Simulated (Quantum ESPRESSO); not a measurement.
**Collinear magnetic orders of LaCo2P2 with Quantum ESPRESSO**

A self-consistent run ends on one state, which hangs on the start. Several orders of LaCo2P2 are started in Quantum ESPRESSO and their energies compared.

Main program and level: Quantum ESPRESSO 7.5; LDA; plane waves with GBRV 1.5 LDA potentials, no spin-orbit coupling.

Experimental background.

For LaCo2P2, tetragonal ThCr2Si2-type (polycrystalline, earlier study), “Co-existence of short- and long-range magnetic order in LaCo2P2” (2021, arxiv:2107.02560) quotes earlier work: moment (ordered moment per Co, perpendicular to [001]) 0.44 ± 0.03 μB [Literature value from an earlier neutron study; in-plane direction not resolved by powder …].

**1. The structure**

It takes space group I4/mmm (No. 139, tetragonal). Conventional cell: a = 3.800 Å, b = 3.800 Å, c = 11.014 Å, α = 90.00°, β = 90.00°, γ = 90.00°. Nearest to La lie 8 P at 3.15 Å and 8 Co at 3.35 Å. Nearest to Co lie 4 P at 2.20 Å and 4 Co at 2.69 Å and 4 La at 3.35 Å. Nearest to P lie 4 Co at 2.20 Å and 4 La at 3.15 Å. Farther neighbours are not listed.

Structure file:

```cif
data_structure
_symmetry_space_group_name_H-M 'I4/mmm'
_symmetry_Int_Tables_number 139
_cell_length_a 3.8004
_cell_length_b 3.8004
_cell_length_c 11.0141
_cell_angle_alpha 90.000
_cell_angle_beta 90.000
_cell_angle_gamma 90.000
_cell_volume 159.08
loop_
_atom_site_label
_atom_site_type_symbol
_atom_site_symmetry_multiplicity
_atom_site_Wyckoff_symbol
_atom_site_fract_x
_atom_site_fract_y
_atom_site_fract_z
_atom_site_occupancy
La1 La 2 a 0.00000 0.00000 0.00000 1
Co1 Co 4 d 0.00000 0.50000 0.25000 1
P1 P 4 e 0.00000 0.00000 0.35035 1
```

The cell comes from Materials Project 2023-11-01, a database of computed structures, and need not be the stable phase.

**2. Run 1 (ferro ++)**

The signs are those of the starting moments on the seeded atoms, the atoms that are given a moment.

Contents of pw.in:

```
&CONTROL
  calculation = 'scf'
  prefix = 'pwscf'
  outdir = './tmp'
  pseudo_dir = './pseudo'
  disk_io = 'nowf'
/
&SYSTEM
  ibrav = 0
  celldm(1) = 8
  nat = 5
  ntyp = 3
  ecutwfc = 40
  ecutrho = 280
  nbnd = 39
  occupations = 'smearing'
  smearing = 'fd'
  degauss = 0.00734986
  nspin = 2
  starting_magnetization(1) = 0
  starting_magnetization(2) = 0.1176
  starting_magnetization(3) = 0
/
&ELECTRONS
  conv_thr = 1d-08
  electron_maxstep = 150
  mixing_beta = 0.3
/
ATOMIC_SPECIES
La    138.9055 la_lda_v1.uspp.F.UPF
Co     58.9332 co_lda_v1.2.uspp.F.UPF
P      30.9738 p_lda_v1.5.uspp.F.UPF
CELL_PARAMETERS alat
  -0.4488546757941    0.4488546757941    1.3008520395518
   0.4488546757941   -0.4488546757941    1.3008520395518
   0.4488546757941    0.4488546757941   -1.3008520395518
ATOMIC_POSITIONS crystal
La      0.0000000000    0.0000000000    0.0000000000
Co      0.7500000000    0.2500000000    0.5000000000
Co      0.2500000000    0.7500000000    0.5000000000
P       0.3503490900    0.3503490900    0.0000000000
P       0.6496509100    0.6496509100    0.0000000000
K_POINTS automatic
14 14 14 0 0 0
```

Run with:

```console
OMP_NUM_THREADS=1 mpirun -n 4 pw.x -nk 4 -in pw.in > pw.out
```

What it wrote:

```text
Program PWSCF v.7.5 starts

     Message from routine setup:
     using ibrav=0 with symmetry is DISCOURAGED, use correct ibrav instead

     K-points division:     npool     =       4
     Subspace diagonalization in iterative solution of the eigenvalue problem:

     G-vector sticks info
     --------------------
     sticks:   dense  smooth     PW     G-vecs:    dense   smooth      PW
     Sum        2353    1353    485                42319    18365    4009

     Using Slab Decomposition

     bravais-lattice index     =            0
     lattice parameter (alat)  =       8.0000  a.u.
     unit-cell volume          =     536.7467 (a.u.)^3
     number of atoms/cell      =            5
     number of atomic types    =            3
     number of electrons       =        55.00
     number of Kohn-Sham states=           39
     kinetic-energy cutoff     =      40.0000  Ry
     charge density cutoff     =     280.0000  Ry
     scf convergence threshold =      1.0E-08
     mixing beta               =       0.3000
     number of iterations used =            8  plain     mixing
     Exchange-correlation=  SLA  PZ   NOGX NOGC
                           (   1   1   0   0   0   0   0)

     celldm(1)=   8.000000  celldm(2)=   0.000000  celldm(3)=   0.000000
     celldm(4)=   0.000000  celldm(5)=   0.000000  celldm(6)=   0.000000

     crystal axes: (cart. coord. in units of alat)
               a(1) = (  -0.448855   0.448855   1.300852 )
               a(2) = (   0.448855  -0.448855   1.300852 )
               a(3) = (   0.448855   0.448855  -1.300852 )

     reciprocal axes: (cart. coord. in units 2 pi/alat)
               b(1) = ( -0.000000  1.113946  0.384363 )
               b(2) = (  1.113946 -0.000000  0.384363 )
               b(3) = (  1.113946  1.113946  0.000000 )

     PseudoPot. # 1 for La read from file:
     la_lda_v1.uspp.F.UPF
     Pseudo is Ultrasoft + core correction, Zval = 11.0
     Generated by new atomic code, or converted to UPF format
     Using radial grid of  995 points,  8 beta functions with:
                l(1) =   0
                l(2) =   0
                l(3) =   1
                l(4) =   1
                l(5) =   2
                l(6) =   2
                l(7) =   3
                l(8) =   3
     Q(r) pseudized with  8 coefficients,  rinner =    1.700   1.700   1.700
                                                       1.700   1.700   1.700
                                                       1.700

     PseudoPot. # 2 for Co read from file:
     co_lda_v1.2.uspp.F.UPF
     Pseudo is Ultrasoft + core correction, Zval = 17.0
     Generated by new atomic code, or converted to UPF format
     Using radial grid of  863 points,  6 beta functions with:
                l(1) =   0
                l(2) =   0
                l(3) =   1
                l(4) =   1
                l(5) =   2
                l(6) =   2
     Q(r) pseudized with  8 coefficients,  rinner =    1.200   1.200   1.200
                                                       1.200   1.200

     PseudoPot. # 3 for P  read from file:
     p_lda_v1.5.uspp.F.UPF
     Pseudo is Ultrasoft + core correction, Zval =  5.0
     Generated by new atomic code, or converted to UPF format
     Using radial grid of  903 points,  6 beta functions with:
                l(1) =   0
                l(2) =   0
                l(3) =   1
                l(4) =   1
                l(5) =   2
                l(6) =   2
     Q(r) pseudized with  8 coefficients,  rinner =    1.300   1.300   1.300
                                                       1.300   1.300

     atomic species   valence    mass     pseudopotential
     La               11.00   138.90550     La( 1.00)
     Co               17.00    58.93320     Co( 1.00)
     P                 5.00    30.97380     P ( 1.00)

     Starting magnetic structure
     atomic species   magnetization
     La              0.000
     Co              0.118
     P               0.000

     16 Sym. Ops., with inversion, found

   Cartesian axes

     site n.     atom                  positions (alat units)
         1        La     tau(   1) = (   0.0000000   0.0000000   0.0000000  )
         2        Co     tau(   2) = (   0.0000000   0.4488547   0.6504260  )
         3        Co     tau(   3) = (   0.4488547   0.0000000   0.6504260  )
         4        P      tau(   4) = (   0.0000000   0.0000000   0.9115047  )
         5        P      tau(   5) = (  -0.0000000  -0.0000000   1.6901994  )

     number of k points=   244  Fermi-Dirac smearing, width (Ry)=  0.0073

     Number of k-points >= 100: set verbosity='high' to print them.

     Dense  grid:    42319 G-vectors     FFT dimensions: (  64,  64,  64)

     Smooth grid:    18365 G-vectors     FFT dimensions: (  48,  48,  48)

     Check: negative core charge=   -0.000019
     Generating pointlists ...
     new r_m :   0.3072 (alat units)  2.4574 (a.u.) for type    1
     new r_m :   0.2142 (alat units)  1.7136 (a.u.) for type    2
     new r_m :   0.2142 (alat units)  1.7136 (a.u.) for type    3

     Initial potential from superposition of free atoms

     starting charge      52.9710, renormalised to      55.0000

     negative rho (up, down):  4.359E-02 4.360E-02
     Starting wfcs are   54 randomized atomic wfcs

     Self-consistent Calculation

     iteration #  1     ecut=    40.00 Ry     beta= 0.30
     Davidson diagonalization with overlap
     ethr =  1.00E-02,  avg # of iterations =  3.1

     negative rho (up, down):  1.973E-02 1.689E-02

     total energy              =    -718.85029083 Ry
     estimated scf accuracy    <      29.09110810 Ry

     total magnetization       =     1.87 Bohr mag/cell
     absolute magnetization    =     2.47 Bohr mag/cell

     iteration #  2     ecut=    40.00 Ry     beta= 0.30
     Davidson diagonalization with overlap
     ethr =  1.00E-02,  avg # of iterations =  4.4

     negative rho (up, down):  2.173E-02 1.914E-02

     total energy              =    -729.56269091 Ry
     estimated scf accuracy    <      39.79169563 Ry

     total magnetization       =     0.13 Bohr mag/cell
     absolute magnetization    =     0.21 Bohr mag/cell

     iteration #  3     ecut=    40.00 Ry     beta= 0.30
     Davidson diagonalization with overlap
     ethr =  1.00E-02,  avg # of iterations =  2.0

     negative rho (up, down):  2.463E-02 2.244E-02

     total energy              =    -729.62158357 Ry
     estimated scf accuracy    <       8.19077235 Ry

     total magnetization       =     0.45 Bohr mag/cell
     absolute magnetization    =     0.56 Bohr mag/cell

     [... further iterations left out ...]

     iteration # 18     ecut=    40.00 Ry     beta= 0.30
     Davidson diagonalization with overlap
     ethr =  5.04E-09,  avg # of iterations =  4.3

     negative rho (up, down):  2.891E-02 2.916E-02

     total energy              =    -730.42169913 Ry
     estimated scf accuracy    <       0.00000078 Ry

     total magnetization       =     0.71 Bohr mag/cell
     absolute magnetization    =     0.77 Bohr mag/cell

     iteration # 19     ecut=    40.00 Ry     beta= 0.30
     Davidson diagonalization with overlap
     ethr =  1.42E-09,  avg # of iterations =  2.8

     negative rho (up, down):  2.891E-02 2.915E-02

     total energy              =    -730.42169846 Ry
     estimated scf accuracy    <       0.00000013 Ry

     total magnetization       =     0.71 Bohr mag/cell
     absolute magnetization    =     0.77 Bohr mag/cell

     iteration # 20     ecut=    40.00 Ry     beta= 0.30
     Davidson diagonalization with overlap
     ethr =  2.30E-10,  avg # of iterations =  5.3

     negative rho (up, down):  2.891E-02 2.915E-02

     total energy              =    -730.42169932 Ry
     estimated scf accuracy    <       0.00000004 Ry

     total magnetization       =     0.71 Bohr mag/cell
     absolute magnetization    =     0.76 Bohr mag/cell

     iteration # 21     ecut=    40.00 Ry     beta= 0.30
     Davidson diagonalization with overlap
     ethr =  8.14E-11,  avg # of iterations =  4.0

     negative rho (up, down):  2.891E-02 2.916E-02

     Magnetic moment per site  (integrated on atomic sphere of radius R)
     atom   1 (R=0.307)  charge=  8.3899  magn=  0.0091
     atom   2 (R=0.214)  charge= 15.0606  magn=  0.3356
     atom   3 (R=0.214)  charge= 15.0606  magn=  0.3356
     atom   4 (R=0.214)  charge=  2.4881  magn=  0.0036
     atom   5 (R=0.214)  charge=  2.4881  magn=  0.0036

     End of self-consistent calculation

     Number of k-points >= 100: set verbosity='high' to print the bands.

     the Fermi energy is    14.1319 ev

!    total energy              =    -730.42169940 Ry
     estimated scf accuracy    <          1.1E-09 Ry
     smearing contrib. (-TS)   =      -0.01074243 Ry
     internal energy E=F+TS    =    -730.41095698 Ry

     The total energy is F=E-TS. E is the sum of the following terms:
     one-electron contribution =    -530.70630582 Ry
     hartree contribution      =     295.26867716 Ry
     xc contribution           =    -125.69122876 Ry
     ewald contribution        =    -369.28209956 Ry

     total magnetization       =     0.71 Bohr mag/cell
     absolute magnetization    =     0.76 Bohr mag/cell

     convergence has been achieved in  21 iterations

=------------------------------------------------------------------------------=
   JOB DONE.
=------------------------------------------------------------------------------=
```

Elapsed: 17 min, on 4 MPI ranks of Intel Xeon at 2.70GHz, shared host; peak memory 1.6 GiB.

Spin moment in the atom's sphere by atom:

```tsv
atom	spin moment in the atom's sphere (μB)
La1	0.009
Co2	0.336
Co3	0.336
P4	0.004
P5	0.004
```

Numbers from this step:

```
smearing term TS       : 0.1462 eV
magnetization          : 0.707 μB
absolute magnetization : 0.761 μB
final state            : ferromagnetic
```

[end of part 1 of 2]

[Logs and program files are shortened in this print: banners, set-up blocks, solver, clock and traceback lines can be left out without a mark of their own.]

[Logs are printed without paths, hosts, clocks, repeated set-up lines and the standing remarks that a program may print on its own settings, such as how far it seeks lower states.]

[Hosts, paths, dates, database ids (printed as entryN), source tags and the programs' standing remarks are cut or masked in the printed files.]

[Where a cell is said to come from a database of computed structures, the database is the Materials Project.]
